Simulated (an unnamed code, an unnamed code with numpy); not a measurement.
# Carriers in SnO2, part 2 of 3

Aim: where do the bands of SnO2 have their extrema, how heavy are electrons and holes, and what Seebeck coefficient follows?

unnamed code; DFT PBEsol, scalar-relativistic, plane waves, PAW; PAW set soft_1.

So far, gap on the ground-state mesh (eV): step 2 (a first look on a coarse mesh) 0.504; step 3 (relaxation) 0.847; step 4 (tight relaxation) 0.848. The relaxed cell has a = 5.111 Å (conventional setting).

**5. Band mesh and path**

A mesh of 8×8×8 points at fixed density shows where the extrema lie and feeds the interpolation.

Contents of input.yaml:

```yaml
crystal:
  lattice:
    - [5.1113836226, 0.0, 0.0]
    - [0.0, 5.1113836226, 0.0]
    - [0.0, 0.0, 5.1113836226]
  atoms:
    - { symbol: Sn, position: [0.0, 0.5, 0.5] }
    - { symbol: Sn, position: [0.5, 0.5, 0.0] }
    - { symbol: Sn, position: [0.5, 0.0, 0.5] }
    - { symbol: Sn, position: [0.0, 0.0, 0.0] }
    - { symbol: O, position: [0.3392841861, 0.1607158139, 0.8392841861] }
    - { symbol: O, position: [0.1607158139, 0.8392841861, 0.3392841861] }
    - { symbol: O, position: [0.8392841861, 0.3392841861, 0.1607158139] }
    - { symbol: O, position: [0.6607158139, 0.6607158139, 0.6607158139] }
    - { symbol: O, position: [0.3392841861, 0.3392841861, 0.3392841861] }
    - { symbol: O, position: [0.1607158139, 0.6607158139, 0.8392841861] }
    - { symbol: O, position: [0.8392841861, 0.1607158139, 0.6607158139] }
    - { symbol: O, position: [0.6607158139, 0.8392841861, 0.1607158139] }
kpoints:
  mp_grid: { grid: [6, 6, 6] }
  band_path:
    path:
      - [[0.0, 0.0, 0.0], [0.0, 0.5, 0.0], [0.5, 0.5, 0.0], [0.0, 0.0, 0.0], [0.5, 0.5, 0.5], [0.0, 0.5, 0.0]]
      - [[0.5, 0.5, 0.5], [0.5, 0.5, 0.0], [0.5, 0.0, 0.0]]
    npoints: 8
hamiltonian:
  xc: pbesol
  pseudopotentials: { kind: paw, paw: { folder: soft_1 }, xc_functional: pbe }
scf:
  occupations: { method: gaussian, width: 0.01 }
  n_extra_bands: 18
output:
  eigenvalues: true
  boltztrap: { nscf_kmesh: [8, 8, 8] }
basis:
  ecutwfc: 600.0
checkpoint:
  read: start.run
  write: ck
  compress: false
  write_wavefunctions: false
  write_every: 100000
```

Command:

```sh
dft run input.yaml --threads 8 --pin off --max-ram 16384MiB --backend cpu --events-out ev --progress --plain --runs-dir out
```

Numbers of over 12 decimals in the logs are rounded to 6 here.

The log of the run:

```text
Warning: checkpoint.read: basis.xc_grid differs: saved 2, current 1 (points along each axis for each point of the dense box; where the key is left out runs that use forces, runs that use the stress, dielectric runs by a finite field, finite-displacement phonons, runs of phonons.displacement_patterns under a GGA or a meta-GGA, phonons by method: dfpt, dielectric runs by the response, runs on support functions, runs on [...]
[...]
Crystal: 12 atoms, lattice volume = 133.541 Å³
Basis set: ecut = 600 eV, 4457 PW (Γ)
Bands: 70, of which v1, the nominal top of the filled ones, is band 52 counted from 1 (51 counted from 0)
Symmetry: 24 space group operations
[...]
k-points: 24 of 216
[...]
SCF iter   6: F=-28285.523651 eV  HF=-28285.523651 eV  |F-HF|=7.28e-12  |Δ(HF+E_count)|=  1.46e-11  Δρ=4.12e-8  dr2=1.89e-12  ethr=1.00e-12  ⟨swp⟩=1.0  Hψ=3456  notcnv=0
SCF 1 converged in 6 iterations: F = -28285.523651 eV  dr2 = 1.89e-12
[...]
NSCF: frozen V_eff on 58 k-points
[...]
SCF converged after 6 iterations
Free energy (F): -28285.523651 eV
[...]
Internal energy: -28285.523651 eV  (E = F + TS)
E sigma→0 (E₀):  -28285.523651 eV
Fermi energy:    10.982206 eV
[...]
--- Band table (eV; the first three rows and the last of 24) ---
  k-point 0: bands = [... 48 lower, 10.2663, 10.4773, 10.4773, 10.4773, 11.4060, 16.6170, 16.6170, 16.6170, ... 14 higher]
  k-point 1: bands = [... 48 lower, 10.1461, 10.3562, 10.4401, 10.4975, 12.1743, 16.1695, 16.2503, 16.4649, ... 14 higher]
  k-point 2: bands = [... 48 lower, 9.9320, 10.2851, 10.4836, 10.5350, 13.3559, 15.4718, 15.6640, 16.0579, ... 14 higher]
  k-point 23: bands = [... 48 lower, 9.9030, 9.9030, 9.9030, 9.9030, 15.8666, 15.8666, 15.8666, 15.8666, ... 14 higher]
```

It took 13 s on 8 threads of Arm Neoverse V1, shared host; peak memory 1.1 GiB; 1.7 min of CPU time.

This step gave:

| Property | Result |
| --- | --- |
| free energy | -28285.5237 eV |

The electronic bands at the labelled points (eV, zero at the Fermi level of the run; v1 is the highest filled band, c1 the lowest empty one):

| point | v4 | v3 | v2 | v1 | c1 | c2 | c3 | c4 |
| --- | --- | --- | --- | --- | --- | --- | --- | --- |
| Γ | -0.72 | -0.51 | -0.51 | -0.51 | 0.42 | 5.63 | 5.63 | 5.63 |
| halfway | -0.97 | -0.60 | -0.56 | -0.47 | 1.78 | 4.89 | 4.91 | 5.30 |
| X | -0.90 | -0.90 | -0.44 | -0.44 | 3.51 | 3.51 | 4.68 | 4.68 |
| halfway | -0.88 | -0.88 | -0.47 | -0.47 | 3.89 | 3.89 | 4.63 | 4.63 |
| M | -0.75 | -0.75 | -0.75 | -0.75 | 4.37 | 4.37 | 4.37 | 4.37 |
| halfway | -1.08 | -0.62 | -0.56 | -0.49 | 2.56 | 4.64 | 4.74 | 5.01 |
| Γ | -0.72 | -0.51 | -0.51 | -0.51 | 0.42 | 5.63 | 5.63 | 5.63 |
| halfway | -1.08 | -0.77 | -0.59 | -0.59 | 3.14 | 4.67 | 4.67 | 4.83 |
| R | -1.08 | -1.08 | -1.08 | -1.08 | 4.88 | 4.88 | 4.88 | 4.88 |
| halfway | -0.91 | -0.91 | -0.71 | -0.71 | 4.13 | 4.13 | 4.67 | 4.67 |
| X | -0.90 | -0.90 | -0.44 | -0.44 | 3.51 | 3.51 | 4.68 | 4.68 |
| jump to R | -1.08 | -1.08 | -1.08 | -1.08 | 4.88 | 4.88 | 4.88 | 4.88 |
| halfway | -0.91 | -0.91 | -0.91 | -0.91 | 4.59 | 4.59 | 4.59 | 4.59 |
| M | -0.75 | -0.75 | -0.75 | -0.75 | 4.37 | 4.37 | 4.37 | 4.37 |
| halfway | -0.86 | -0.86 | -0.64 | -0.64 | 3.78 | 3.78 | 4.63 | 4.63 |
| X1 | -0.90 | -0.90 | -0.44 | -0.44 | 3.51 | 3.51 | 4.68 | 4.68 |

The path shows an indirect gap of 0.85 eV (valence top between X and M, conduction bottom at Γ). The least direct gap is 0.93 eV.

**6. Locating the extrema**

An extremum need not lie on a mesh point. Small steps around each candidate give slope and curvature, and a Newton step moves towards the true extremum.

input.yaml, the sections that differ from step 5:

```yaml
kpoints:
  mp_grid: { grid: [6, 6, 6] }
output:
  eigenvalues: true
  eigenstates:
    kpoints:
      - [0.0, 0.125, 0.375]
      - [0.0625, 0.125, 0.375]
      - [0.0, 0.1875, 0.375]
      - [0.0, 0.125, 0.4375]
      - [0.044194174, 0.169194174, 0.375]
      - [0.044194174, 0.080805826, 0.375]
      - [0.044194174, 0.125, 0.419194174]
      - [0.044194174, 0.125, 0.330805826]
      - [0.0, 0.169194174, 0.419194174]
      - [0.0, 0.169194174, 0.330805826]
      - [-0.0625, 0.125, 0.375]
      - [0.0, 0.0625, 0.375]
      - [0.0, 0.125, 0.3125]
      - [-0.044194174, 0.080805826, 0.375]
      - [-0.044194174, 0.169194174, 0.375]
      - [-0.044194174, 0.125, 0.330805826]
      - [-0.044194174, 0.125, 0.419194174]
      - [0.0, 0.080805826, 0.330805826]
      - [0.0, 0.080805826, 0.419194174]
# crystal, hamiltonian, scf, basis, checkpoint: as in step 5
```

The log of the run:

```text
[...]
Crystal: 12 atoms, lattice volume = 133.541 Å³
Basis set: ecut = 600 eV, 4457 PW (Γ)
Bands: 70, of which v1, the nominal top of the filled ones, is band 52 counted from 1 (51 counted from 0)
Symmetry: 24 space group operations
[...]
k-points: 24 of 216
[...]
SCF iter   6: F=-28285.523651 eV  HF=-28285.523651 eV  |F-HF|=7.28e-12  |Δ(HF+E_count)|=  1.46e-11  Δρ=4.12e-8  dr2=1.89e-12  ethr=1.00e-12  ⟨swp⟩=1.0  Hψ=3456  notcnv=0
SCF 1 converged in 6 iterations: F = -28285.523651 eV  dr2 = 1.89e-12
[...]
SCF converged after 6 iterations
Free energy (F): -28285.523651 eV
[...]
Internal energy: -28285.523651 eV  (E = F + TS)
E sigma→0 (E₀):  -28285.523651 eV
Fermi energy:    10.982206 eV
[...]
--- Band table (eV; the first three rows and the last of 24) ---
  k-point 0: bands = [... 48 lower, 10.2663, 10.4773, 10.4773, 10.4773, 11.4060, 16.6170, 16.6170, 16.6170, ... 14 higher]
  k-point 1: bands = [... 48 lower, 10.1461, 10.3562, 10.4401, 10.4975, 12.1743, 16.1695, 16.2503, 16.4649, ... 14 higher]
  k-point 2: bands = [... 48 lower, 9.9320, 10.2851, 10.4836, 10.5350, 13.3559, 15.4718, 15.6640, 16.0579, ... 14 higher]
  k-point 23: bands = [... 48 lower, 9.9030, 9.9030, 9.9030, 9.9030, 15.8666, 15.8666, 15.8666, 15.8666, ... 14 higher]
```

Run time: 7 s. Hardware: 8 threads; peak memory 1 GiB.

**7. Locating the extrema**

input.yaml, the sections that differ from step 6:

```yaml
output:
  eigenvalues: true
  eigenstates:
    kpoints:
      - [0.0, 0.128087698, 0.390625815]
      - [0.020833333, 0.128087698, 0.390625815]
      - [0.0, 0.148921031, 0.390625815]
      - [0.0, 0.128087698, 0.411459148]
      - [0.014731391, 0.142819089, 0.390625815]
      - [0.014731391, 0.113356306, 0.390625815]
      - [0.014731391, 0.128087698, 0.405357206]
      - [0.014731391, 0.128087698, 0.375894423]
      - [0.0, 0.142819089, 0.405357206]
      - [0.0, 0.142819089, 0.375894423]
      - [-0.020833333, 0.128087698, 0.390625815]
      - [0.0, 0.107254364, 0.390625815]
      - [0.0, 0.128087698, 0.369792481]
      - [-0.014731391, 0.113356306, 0.390625815]
      - [-0.014731391, 0.142819089, 0.390625815]
      - [-0.014731391, 0.128087698, 0.375894423]
      - [-0.014731391, 0.128087698, 0.405357206]
      - [0.0, 0.113356306, 0.375894423]
      - [0.0, 0.113356306, 0.405357206]
# crystal, kpoints, hamiltonian, scf, basis, checkpoint: as in step 6
```

The log of the run:

```text
[...]
Crystal: 12 atoms, lattice volume = 133.541 Å³
Basis set: ecut = 600 eV, 4457 PW (Γ)
Bands: 70, of which v1, the nominal top of the filled ones, is band 52 counted from 1 (51 counted from 0)
Symmetry: 24 space group operations
[...]
k-points: 24 of 216
[...]
--- Band table (eV; the first three rows and the last of 24) ---
  k-point 0: bands = [... 48 lower, 10.2663, 10.4773, 10.4773, 10.4773, 11.4060, 16.6170, 16.6170, 16.6170, ... 14 higher]
  k-point 1: bands = [... 48 lower, 10.1461, 10.3562, 10.4401, 10.4975, 12.1743, 16.1695, 16.2503, 16.4649, ... 14 higher]
  k-point 2: bands = [... 48 lower, 9.9320, 10.2851, 10.4836, 10.5350, 13.3559, 15.4718, 15.6640, 16.0579, ... 14 higher]
  k-point 23: bands = [... 48 lower, 9.9030, 9.9030, 9.9030, 9.9030, 15.8666, 15.8666, 15.8666, 15.8666, ... 14 higher]
[key lines of the parts left out:]
SCF converged after 6 iterations
Free energy (F): -28285.523651 eV
Fermi energy:    10.982206 eV
```

Run time: 7.1 s. Hardware: 8 threads; peak memory 1 GiB; 51 s of CPU time.

**8. Effective masses**

Central differences along 13 directions give the curvature at each extremum. Two step lengths are used, which the caption names.

input.yaml, the sections that differ from step 7:

```yaml
output:
  eigenvalues: true
  eigenstates:
    kpoints:
      - [0.0, 0.0, 0.0]
      - [0.006508016, 0.0, 0.0]
      - [0.0, 0.006508016, 0.0]
      - [0.0, 0.0, 0.006508016]
      - [0.004601862, 0.004601862, 0.0]
      - [0.004601862, -0.004601862, 0.0]
      - [0.004601862, 0.0, 0.004601862]
      - [0.004601862, 0.0, -0.004601862]
      [... 98 more points cut here ...]
# crystal, kpoints, hamiltonian, scf, basis, checkpoint: as in step 7
```

The log of the run:

```text
[...]
Crystal: 12 atoms, lattice volume = 133.541 Å³
Basis set: ecut = 600 eV, 4457 PW (Γ)
Bands: 70, of which v1, the nominal top of the filled ones, is band 52 counted from 1 (51 counted from 0)
Symmetry: 24 space group operations
[...]
k-points: 24 of 216
[...]
SCF iter   6: F=-28285.523651 eV  HF=-28285.523651 eV  |F-HF|=7.28e-12  |Δ(HF+E_count)|=  1.46e-11  Δρ=4.12e-8  dr2=1.89e-12  ethr=1.00e-12  ⟨swp⟩=1.0  Hψ=3456  notcnv=0
SCF 1 converged in 6 iterations: F = -28285.523651 eV  dr2 = 1.89e-12
[...]
SCF converged after 6 iterations
Free energy (F): -28285.523651 eV
[...]
Internal energy: -28285.523651 eV  (E = F + TS)
E sigma→0 (E₀):  -28285.523651 eV
Fermi energy:    10.982206 eV
[...]
--- Band table (eV; the first three rows and the last of 24) ---
  k-point 0: bands = [... 48 lower, 10.2663, 10.4773, 10.4773, 10.4773, 11.4060, 16.6170, 16.6170, 16.6170, ... 14 higher]
  k-point 1: bands = [... 48 lower, 10.1461, 10.3562, 10.4401, 10.4975, 12.1743, 16.1695, 16.2503, 16.4649, ... 14 higher]
  k-point 2: bands = [... 48 lower, 9.9320, 10.2851, 10.4836, 10.5350, 13.3559, 15.4718, 15.6640, 16.0579, ... 14 higher]
  k-point 23: bands = [... 48 lower, 9.9030, 9.9030, 9.9030, 9.9030, 15.8666, 15.8666, 15.8666, 15.8666, ... 14 higher]
```

It took 18 s on 8 threads; peak memory 1.3 GiB.

This step gave:

```yaml
gap: 0.8412 eV
least_direct_gap_at_the_extrema: 0.9286 eV
```

Principal masses from central differences at 0.008 and 0.03 1/Å; none where several bands meet, where no mass tensor could be fitted or where the gap at the point is too small for a parabola. Band extrema:

| band | point | k1 | k2 | k3 | valleys in the zone | degeneracy | E - E_VBM (eV) | direct gap there (eV) | m1 (m_e) | m2 (m_e) | m3 (m_e) | DOS mass of one valley (m_e) | conductivity mass (m_e) | non-parabolicity (1/eV) |
| --- | --- | --- | --- | --- | --- | --- | --- | --- | --- | --- | --- | --- | --- | --- |
| conduction | Γ | 0 | 0 | 0 | 1 | 1 | 0.8412 | 0.9286 | 0.131 | 0.131 | 0.131 | 0.131 | 0.131 | - |
| valence | (0,0.13,0.39) | 0 | 0.131 | 0.3935 | 12 | 1 | 0 | 3.393 | 1.5 | 1.83 | 7.91 | 2.79 | 2.24 | - |

Cartesian directions of the cell. Directional masses, by row:

| band | point | branch from the edge | offset from the edge (eV) | m along 100 (m_e) | m along 010 (m_e) | m along 001 (m_e) | m along 110 (m_e) | m along 101 (m_e) | m along 011 (m_e) | m along 111 (m_e) |
| --- | --- | --- | --- | --- | --- | --- | --- | --- | --- | --- |
| conduction | Γ | 1 | 0 | 0.131 | 0.131 | 0.131 | 0.131 | 0.131 | 0.131 | 0.131 |
| valence | (0,0.13,0.39) | 1 | 0 | 1.5 | 1.84 | 7.79 | 1.65 | 2.52 | 2.7 | 2.13 |
| valence | (0,0.13,0.39) | 2 | 0.0408 | 1.01 | 2.51 | 5.43 | 1.44 | 1.7 | 3.09 | 1.83 |

The refined gap is 0.841 eV, 7 meV under the value on the ground-state mesh, which misses an extremum.

**9. Transport from the interpolated bands**

Boltzmann transport with one relaxation time: doping only moves the chemical potential, and τ drops out of the Seebeck and Hall coefficients.

This step: DFT PBEsol, scalar-relativistic, plane waves, PAW; PAW set soft_1 (unnamed code with numpy post-processing).

Numbers from this step:

```yaml
hole_density_of_states_mass_at_300_k: 15.5 m_e, all valleys
electron_density_of_states_mass_at_300_k: 0.15 m_e, all valleys; rough where light
gap_used: 0.8412 eV
```

(Part 2 of 3 ends here.)

[Launcher and loader lines and one remark on files are left out of these logs.]

[Logs are printed without paths, hosts, clocks, repeated set-up lines and the standing remarks that a program may print on its own settings, such as how far it seeks lower states.]

[Hosts, paths, dates, database ids (printed as entryN), source tags and the programs' standing remarks are cut or masked in the printed files.]
